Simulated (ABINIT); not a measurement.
# Beyond one shot: LiBr (Fm-3m), part 2 of 2

Wanted: G0W0 and self-consistent gaps of LiBr (Fm-3m), with the cost of the cycles.

ABINIT 10.8.3; PBE and many-body steps on it, plane waves. Known limits of the many-body steps: not at the basis limit; no spin-orbit coupling; coarse k mesh.

So far. Step 11 (QSGW, cycle 3): Against the cycle before, the gap moves by +0.154 eV.

## (14) QSGW, cycle 4

This step: QSGW on PBE, plane waves, norm-conserving pseudopotentials.

File run.abi:

```
acell 3*1.0 Angstrom
rprim 
  0.000000000000 2.750650000000 2.750650000000
  2.750650000000 0.000000000000 2.750650000000
  2.750650000000 2.750650000000 0.000000000000
ntypat 2
znucl 3 35
natom 2
typat 1 2
xred 
  0.000000000000 0.000000000000 0.000000000000
  0.500000000000 0.500000000000 0.500000000000
pp_dirpath "pseudos"
pseudos "Li.upf, Br.upf"
ecut 33
ngkpt 4 4 4
nshiftk 1
shiftk 0 0 0
kptopt 1
chksymbreak 0
istwfk *1
occopt 1
irdwfk 1
optdriver 4
nband 141
gwcalctyp 28
ecutsigx 33
symsigma 0
nkptgw 8
kptgw 
  0.0000000000 0.0000000000 0.0000000000
  0.2500000000 0.0000000000 0.0000000000
  0.5000000000 0.0000000000 0.0000000000
  0.2500000000 0.2500000000 0.0000000000
  0.5000000000 0.2500000000 0.0000000000
  -0.2500000000 0.2500000000 0.0000000000
  0.5000000000 0.5000000000 0.0000000000
  -0.2500000000 0.5000000000 0.2500000000
bdgw 
  1 15
  1 15
  1 15
  1 15
  1 15
  1 15
  1 15
  1 15
ecuteps 7
irdscr 1
ppmodel 1
irdqps 1
rhoqpmix 0.3
indata_prefix "in"
outdata_prefix "out"
tmpdata_prefix "tmp"
```

Run with:

```console
> OMP_NUM_THREADS=1 mpirun -n 4 abinit run.abi > log
```

The job ended after 7.5 min (4 MPI ranks of Intel Xeon Platinum 8259CL at 2.50GHz (Skylake/Cascade Lake), shared host; peak memory 1.2 GiB; 30 min of CPU time).

Numbers from this step:

```
quasiparticle gap on the mesh                         : 8.127 eV
gap of the density functional on the mesh             : 4.938 eV
k of the valence top                                  : 0, 0, 0
k of the conduction bottom                            : 0, 0, 0
least direct quasiparticle gap on the computed points : 8.127 eV
```

Against the cycle before, the gap moves by +0.034 eV.

## (15) Screening, 4×4×4 mesh, 141 bands, screening to 190.5 eV

This step: RPA screening on PBE, plane waves, norm-conserving pseudopotentials.

File run.abi:

```
acell 3*1.0 Angstrom
rprim 
  0.000000000000 2.750650000000 2.750650000000
  2.750650000000 0.000000000000 2.750650000000
  2.750650000000 2.750650000000 0.000000000000
ntypat 2
znucl 3 35
natom 2
typat 1 2
xred 
  0.000000000000 0.000000000000 0.000000000000
  0.500000000000 0.500000000000 0.500000000000
pp_dirpath "pseudos"
pseudos "Li.upf, Br.upf"
ecut 33
ngkpt 4 4 4
nshiftk 1
shiftk 0 0 0
kptopt 1
chksymbreak 0
istwfk *1
occopt 1
irdwfk 1
optdriver 3
nband 141
ecuteps 7
inclvkb 2
awtr 1
symchi 1
gwcalctyp 28
mbpt_sciss 3.364 eV
nqptdm 1
qptdm 
  0 0 0
indata_prefix "in"
outdata_prefix "out"
tmpdata_prefix "tmp"
```

Run time: 4.4 s. Hardware: 4 MPI ranks; peak memory 0.53 GiB.

This step gave:

```
ε∞ with local fields, on this mesh, along the program's q direction : 2.715
the same without local fields                                       : 3.099
plasma frequency                                                    : 18.20 eV
plane waves in the screening matrix                                 : 259
```

This screening uses the functional's bands under a rigid shift, the mean opening of the cycle before.

## (16) Screening, 4×4×4 mesh, 141 bands, screening to 190.5 eV

This step: RPA screening on PBE from quasiparticle energies and orbitals, plane waves, norm-conserving pseudopotentials.

Edit run.abi of step 15 so:

```diff
@@ -29,7 +29,13 @@
 symchi 1
+irdqps 1
 gwcalctyp 28
-mbpt_sciss 3.364 eV
-nqptdm 1
+nqptdm 7
 qptdm 
-  0 0 0
+  0.2500000000 0.0000000000 0.0000000000
+  0.5000000000 0.0000000000 0.0000000000
+  0.2500000000 0.2500000000 0.0000000000
+  0.5000000000 0.2500000000 0.0000000000
+  -0.2500000000 0.2500000000 0.0000000000
+  0.5000000000 0.5000000000 0.0000000000
+  -0.2500000000 0.5000000000 0.2500000000
 indata_prefix "in"
```

File mrgscr.stdin:

```
2
merged
q0_SCR
out_SCR
1
```

Run with:

```console
> OMP_NUM_THREADS=1 mpirun -n 4 abinit run.abi > log; mrgscr < mrgscr.stdin
```

It took 18 s on 4 MPI ranks; peak memory 0.77 GiB; 71 s of CPU time.

Numbers from this step:

```
plasma frequency                    : 18.20 eV
plane waves in the screening matrix : 259
```

This screening reads the quasiparticle levels of the cycle before.

## (17) QSGW, cycle 5

This step: QSGW on PBE, plane waves, norm-conserving pseudopotentials.

Edit run.abi of step 16 so:

```diff
@@ -23,12 +23,10 @@
 irdwfk 1
-optdriver 3
+optdriver 4
 nband 141
-ecuteps 7
-inclvkb 2
-awtr 1
-symchi 1
-irdqps 1
 gwcalctyp 28
-nqptdm 7
-qptdm 
+ecutsigx 33
+symsigma 0
+nkptgw 8
+kptgw 
+  0.0000000000 0.0000000000 0.0000000000
   0.2500000000 0.0000000000 0.0000000000
@@ -40,2 +38,16 @@
   -0.2500000000 0.5000000000 0.2500000000
+bdgw 
+  1 15
+  1 15
+  1 15
+  1 15
+  1 15
+  1 15
+  1 15
+  1 15
+ecuteps 7
+irdscr 1
+ppmodel 1
+irdqps 1
+rhoqpmix 0.3
 indata_prefix "in"
```

Run with:

```console
> OMP_NUM_THREADS=1 mpirun -n 4 abinit run.abi > log
```

The job ended after 6.7 min (4 MPI ranks; peak memory 1.2 GiB).

This step gave:

```yaml
quasiparticle_gap_on_the_mesh: 8.126 eV
gap_of_the_density_functional_on_the_mesh: 4.938 eV
k_of_the_valence_top: 0, 0, 0
k_of_the_conduction_bottom: 0, 0, 0
least_direct_quasiparticle_gap_on_the_computed_points: 8.126 eV
```

Against the cycle before, the gap moves by −0.001 eV.

## (18) The runs together

Times are wall times on 4 MPI ranks of Intel Xeon Platinum 8259CL at 2.50GHz (Skylake/Cascade Lake), shared host, good to a factor of about two. A run's time includes the screening step that it read.

```tsv
run	mesh	bands	screening cutoff (eV)	DFT gap (eV)	gap on the mesh (eV)	direct (eV)	ε∞ used	time
G0W0	4×4×4	141	190.5	4.938	7.073	7.073	3.34	36 s
QSGW, cycle 1	4×4×4	141	190.5	4.938	7.559	7.559	3.34	8.3 min
QSGW, cycle 2	4×4×4	141	190.5	4.938	7.939	7.939	2.79	8.5 min
QSGW, cycle 3	4×4×4	141	190.5	4.938	8.093	8.093	2.74	8.1 min
QSGW, cycle 4	4×4×4	141	190.5	4.938	8.127	8.127	2.72	8 min
QSGW, cycle 5	4×4×4	141	190.5	4.938	8.126	8.126	2.72	7 min
```

## (19) What came out

| Property | Result |
| --- | --- |
| G0W0 | 7.073 eV |
| QSGW, cycle 1 | 7.559 eV |
| QSGW, cycle 2 | 7.939 eV |
| QSGW, cycle 3 | 8.093 eV |
| QSGW, cycle 4 | 8.127 eV |
| QSGW, cycle 5 | 8.126 eV |
| known limits | not at the basis limit; no spin-orbit coupling; coarse k mesh |

**Reading.** Only the bands that the input lists are updated; the others, empty or deep, keep the functional's energies or take a rigid shift. QSGW ends at 8.13 eV, +1.05 eV from G0W0, after 5 cycles that took 39 min beside the first screening; the last moved the gap by 0.001 eV. Bands and cutoff are finite, so the gap is not at the basis limit. The miss can reach some tenths of an eV and take either sign; the mesh is an error of its own. The 4×4×4 mesh is coarse for this cell, which bears on the long-range parts of exchange and screening. In the updated screening the q = 0 part is built from Kohn-Sham bands under a rigid shift, the other q from the quasiparticle levels. The many-body steps are scalar-relativistic: spin-orbit coupling is not in them.

[Paths, hosts, dates, memory and timing lines, banners, echoed tables and standing remarks are left out of the program output.]

[Logs are printed without paths, hosts, clocks, repeated set-up lines and the standing remarks that a program may print on its own settings, such as how far it seeks lower states.]

[Runs of the session that timed out or met a known fault of the program may be left out.]

[Hosts, paths, dates, database ids (printed as entryN), source tags and the programs' standing remarks are cut or masked in the printed files.]

[G0W0 gaps are taken among the corrected bands and points alone; a level outside them can change the order at an edge.]

[Where the unnamed code stands beside ABINIT at settings called matched, ABINIT's density can come from a denser mesh and the files from another edition; pairs whose starting gaps differed by over 0.03 eV were left out, so agreement reads better than it is.]
